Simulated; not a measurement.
# Charge state 0 of V_Cl (site 2) in K2SnCl6 (P2_1/c), part 3 of 3

Aim: the structure, spin and electronic states of V_Cl (site 2) in K2SnCl6 (P2_1/c) with charge 0. The model is a cell of 54 host atoms with 1 Cl taken out.

Plane-wave PAW DFT, PBEsol; relaxation and single points of a defect supercell.

So far. Step 3 (Levels and charges at this geometry): Under PBEsol at the first k-point of a 2×2×2 shifted mesh, the highest filled state is spin up, spread over 5 of 53 atoms, and the lowest empty one, 0.43 eV above it, is spin down, spread over 5 of 53 atoms.

## 4. A variation

Level of this step: plane-wave PAW DFT, PBEsol; relaxation of a defect supercell at fixed charge, one choice changed.

The first relaxation is repeated from undisplaced atoms, with a change in its input.

Input file q0_M1.try0/input.yaml:

```yaml
crystal:
  lattice:
    - [14.09296941, 7.27671079, 0.02961497]
    - [-7.0464847, 7.27671079, -0.01480748]
    - [-6.96944623, 0.0, 9.90513841]
  atoms:
    - { symbol: K, position: [0.05718115, 0.38136179, 0.7491195] }
    - { symbol: K, position: [0.39051448, 0.04802845, 0.7491195] }
    - { symbol: K, position: [0.72384781, 0.71469512, 0.7491195] }
[... 1 atom line left out ...]
    - { symbol: K, position: [0.60948552, 0.95197155, 0.2508805] }
[... 3 atom lines left out ...]
    - { symbol: K, position: [0.93148586, 0.12997121, 0.2491195] }
[... 3 atom lines left out ...]
    - { symbol: Sn, position: [0.16666667, 0.33333333, 0.5] }
[... 1 atom line left out ...]
    - { symbol: Sn, position: [0.83333333, 0.66666667, 0.5] }
[... 15 atom lines left out ...]
    - { symbol: Cl, position: [0.3301787, 0.97666716, 0.46415907] }
    - { symbol: Cl, position: [0.66351204, 0.64333383, 0.46415907] }
[... 2 atom lines left out ...]
    - { symbol: Cl, position: [0.33648796, 0.35666617, 0.53584093] }
    - { symbol: Cl, position: [0.6698213, 0.02333284, 0.53584093] }
[... 1 atom line left out ...]
    - { symbol: Cl, position: [0.61104654, 0.39642552, 0.75807086] }
[... 5 atom lines left out ...]
    - { symbol: Cl, position: [0.38895346, 0.60357448, 0.24192914] }
[... 5 atom lines left out ...]
    - { symbol: Cl, position: [0.5606015, 0.94687056, 0.74192914] }
[... 2 atom lines left out ...]
    - { symbol: Cl, position: [0.4393985, 0.05312944, 0.25807086] }
    - { symbol: Cl, position: [0.77273183, 0.7197961, 0.25807086] }
  supercell: [1, 1, 1]
  defects: [{ vacancy: 25 }]
basis:
  ecutwfc: 420
  xc_grid: 2
hamiltonian:
  xc: pbesol
kpoints:
  mp_grid: { grid: [1, 1, 1], shift: [0.25, 0.25, 0.25] }
magnetization:
  spin_polarized: true
  initial_magnetization: 1
  spin_locking: { lock_magnetization: hard }
scf:
  occupations: { method: fermi_dirac, width: 0.01 }
  max_iter: 100
output:
  forces: true
  charged_corrections:
    epsilon: 2.87
    static_epsilon: [[6.18, 0.0, -0.06], [0.0, 5.71, 0.0], [-0.06, 0.0, 6.23]]
    defect_position: [0.517569, 0.259547, 0.468699]
relax:
  f_tol: 0.02
  max_steps: 40
  escape_saddle: false
```

Launch:

```sh
dft run input.yaml --threads 4 --pin off --max-ram 7536MiB --backend cpu --events-out ev --progress --plain --runs-dir out
```

Numbers of over 12 decimals in the logs are rounded to 6 here.

The log of the run:

```text
[...]
Crystal: 53 atoms, lattice volume = 1525.918 Å³
Basis set: ecut = 420 eV, 29843 PW (Γ), exchange–correlation on 216×144×162 points (8 copies of the dense FFT grid, shifted against one another)
Bands: 272, of which v1, the nominal top of the filled ones, is band 219 counted from 1 (218 counted from 0)
Symmetry: 1 space group operations
[...]
k-points: 1
[...]
Starting moments: Σ|m| = 1 μB on 53 of 53 sites
[...]
SCF iter   1: F=—  HF=-91117.496329 eV  |F-HF|=—  |Δ(HF+E_count)|=         —  Δρ=2.22e-2 (↑2.14e-2 ↓2.22e-2)  dr2=4.64e1  dr2_m=7.74e-2  M=1.000 μB ∫|m|=1.054 μB  β_m=0.30  ethr=3.10e-3  ⟨swp⟩=9.0  Hψ=2618  notcnv=0  defer=80
[...]
SCF iter   9: F=-91096.285707 eV  HF=-91096.285705 eV  |F-HF|=1.39e-6  |Δ(HF+E_count)|=   1.80e-5  Δρ=3.31e-6 (↑3.31e-6 ↓3.16e-6)  dr2=1.43e-6  dr2_m=1.32e-9  M=1.000 μB ∫|m|=1.083 μB  ethr=2.29e-9  ⟨swp⟩=3.5  Hψ=1339  notcnv=0
SCF 1 converged in 9 iterations: F = -91096.285707 eV  dr2 = 1.43e-6
[...]
relax step   1: F+E_penalty+E_count = -91096.28570669 eV  Δ(F+E_penalty+E_count) = +0.000e0 eV  max|allowed force component| = 8.551e-1 eV/Å  Δτ_max = 0.0000 Å  (9 SCF iters, dr2 threshold 1.00e-5 eV, accepted)
[...]
relax step   2: F+E_penalty+E_count = -91096.51925327 eV  Δ(F+E_penalty+E_count) = -2.335e-1 eV  max|allowed force component| = 2.529e-1 eV/Å  Δτ_max = 0.1609 Å  (5 SCF iters, dr2 threshold 4.57e-5 eV, accepted)
[...]
relax step   5: F+E_penalty+E_count = -91096.55970189 eV  Δ(F+E_penalty+E_count) = -1.921e-3 eV  max|allowed force component| = 3.194e-2 eV/Å  Δτ_max = 0.0487 Å  (7 SCF iters, accepted)
[...]
relax step   6: F+E_penalty+E_count = -91096.56068589 eV  Δ(F+E_penalty+E_count) = -9.840e-4 eV  max|allowed force component| = 6.927e-3 eV/Å  Δτ_max = 0.0212 Å  (6 SCF iters, accepted)
NSCF: frozen V_eff on 1 k-points
[...]
SCF converged after 6 iterations
[...]
Magnetization: 1.0000 μB (219.0000 up, 218.0000 down)
Absolute magnetization: 1.0592 μB (∫|ρ↑−ρ↓|, with the PAW one-centre terms)
[...]
Per-site moments (μB) at R_I (Å): [(6.691958244481482e-6, 1.301270), (-0.000127296, 1.301043), (3.199536313090129e-5, 1.304036), [... 50 left out ...]
Free energy (F): -91096.560686 eV
[...]
Internal energy: -91096.560686 eV  (E = F + TS)
E sigma→0 (E₀):  -91096.560686 eV
Fermi energy:    3.803057 (↑ 4.096479, ↓ 2.762854) eV
[...]
--- Forces (eV/Å), atoms counted from 1 ---
  atom   1  K      0.00040263     0.00059904    -0.00008330
  atom   2  K      0.00077609    -0.00042974    -0.00100306
  [... 1 atom left out ...]
  atom   4  K      0.00201434     0.00238711     0.00274962
  [... 3 atoms left out ...]
  atom   8  K     -0.00125846    -0.00052973    -0.00209557
  [... 3 atoms left out ...]
  atom  12  K     -0.00147601    -0.00312506    -0.00179860
  [... 1 atom left out ...]
  atom  14  Sn    -0.00543160    -0.00503616    -0.00615556
  [... 15 atoms left out ...]
  atom  30  Cl    -0.00578953    -0.00093658     0.00010105
  [... 3 atoms left out ...]
  atom  34  Cl    -0.00179276    -0.00200817    -0.00106721
  atom  35  Cl     0.00582617     0.00396443     0.00309590
  [... 1 atom left out ...]
  atom  37  Cl     0.00102883     0.00030281     0.00205710
  [... 11 atoms left out ...]
  atom  49  Cl     0.00049354     0.00214506     0.00463551
  [... 2 atoms left out ...]
  atom  52  Cl     0.00252196     0.00309371     0.00098485
  [... 1 atom left out ...]
  max |Σ_I F_I| component: 3.45e-5 eV/Å
--- Band table (eV) ---
[...]
--- Relaxed structure (6 steps of the walk, 6 accepted, 0 SCFs on fresh bases) ---
  F+E_penalty+E_count = -91096.56068589 eV   max|allowed force component| = 6.927e-3 eV/Å
  atoms:
    - { symbol: K, position: [0.056762, 0.378694, 0.746700] }
    - { symbol: K, position: [0.386800, 0.042866, 0.752258] }
    [... 1 atom left out ...]
    - { symbol: K, position: [0.255623, 0.275671, 0.236709] }
    [... 3 atoms left out ...]
    - { symbol: K, position: [0.600745, 0.477601, 0.229994] }
    [... 3 atoms left out ...]
    - { symbol: K, position: [0.746306, 0.193680, 0.765091] }
    [... 1 atom left out ...]
    - { symbol: Sn, position: [0.499767, -0.001719, 0.506740] }
    [... 15 atoms left out ...]
    - { symbol: Cl, position: [0.323416, 0.984384, 0.466603] }
    [... 3 atoms left out ...]
    - { symbol: Cl, position: [0.334807, 0.351714, 0.534302] }
    - { symbol: Cl, position: [0.677258, 0.037167, 0.539134] }
    [... 1 atom left out ...]
    - { symbol: Cl, position: [0.615672, 0.394853, 0.753583] }
    [... 11 atoms left out ...]
    - { symbol: Cl, position: [0.564950, 0.958394, 0.756091] }
    [... 2 atoms left out ...]
    - { symbol: Cl, position: [0.437523, 0.073277, 0.252080] }
    [... 1 atom left out ...]
```

Wall time 93 s (4 threads of Intel Xeon 6975P-C (Granite Rapids), shared host); peak memory 4.1 GiB.

The change under test: symmetric start. Keys that steer the run, such as step limits, occupations and the start, can differ too, as the input shows.

Relaxation path:

```csv
step,energy less that of the first step (eV),largest force component (eV/Å)
1,0.0000,0.8551
2,-0.2335,0.2529
3,-0.2598,0.0596
4,-0.2721,0.0311
5,-0.2740,0.0319
6,-0.2750,0.0069
```

The atoms that moved most (Å):

```csv
atom,dx,dy,dz,length
K4,-0.123,-0.219,-0.141,0.288
K8,0.069,0.123,-0.190,0.236
Cl49,-0.119,0.115,0.140,0.217
Cl52,-0.127,0.133,-0.060,0.193
K12,0.126,0.011,0.141,0.190
Cl30,-0.167,0.007,0.024,0.169
K5,-0.138,0.077,0.036,0.162
Cl35,-0.016,0.155,0.033,0.159
```

With the change (symmetric start) the relaxation ends 0.000 eV below the first, level with it.

## 5. Results

| Quantity | Value |
| --- | --- |
| charge | 0 |
| total moment | 1.00 μB, locked in the input |
| energy gained in the first finished relaxation of this state as set up | 0.59 eV, from the randomly displaced start |
| largest displacement from the ideal sites | 0.28 Å |
| atoms nearest to the centre | Sn 2.46, Cl 3.36, Cl 3.44, K 3.48, Cl 3.48, Cl 3.51, K 3.56 Å |
| highest filled state at the first k-point | spin up, spread over 5 of 53 atoms |
| lowest empty state at the first k-point | 0.43 eV above it, spin down, spread over 5 of 53 atoms |
| largest moment in an atom's sphere | 0.18 μB on Sn14 |
| largest contact hyperfine coupling | -15942 MHz (119Sn, Sn14) |

**Reading.** At charge 0 the cell relaxes by 0.59 eV from its start (a figure that depends in part on that start) in its first finished relaxation; after the last one (PBEsol) atoms stand up to 0.28 Å from the ideal sites; at the first k-point the highest filled state is spread over 5 of 53 atoms and the lowest empty one lies 0.43 eV above it. The energy fell by 0.589 eV from the randomly displaced start; against the sites as typed, K4 ends farthest off, by 0.28 Å, once the mean shift is taken out. With the change (symmetric start) the relaxation ends 0.000 eV below the first, level with it. What this leaves open: PBEsol makes the gap too small and tends to spread out bound carriers; spin–orbit coupling, which can matter with heavy atoms, is left out.

[Logs are printed without paths, hosts, clocks, repeated set-up lines and the standing remarks that a program may print on its own settings, such as how far it seeks lower states.]

[Hosts, paths, dates, database ids (printed as entryN), source tags and the programs' standing remarks are cut or masked in the printed files.]

[A defect's name tells the site on which it was built; relaxed atoms can leave that site.]

[For some hosts the program warned that the k-mesh of the response run may be too coarse for force constants and the static dielectric constant; such warnings are not shown here.]
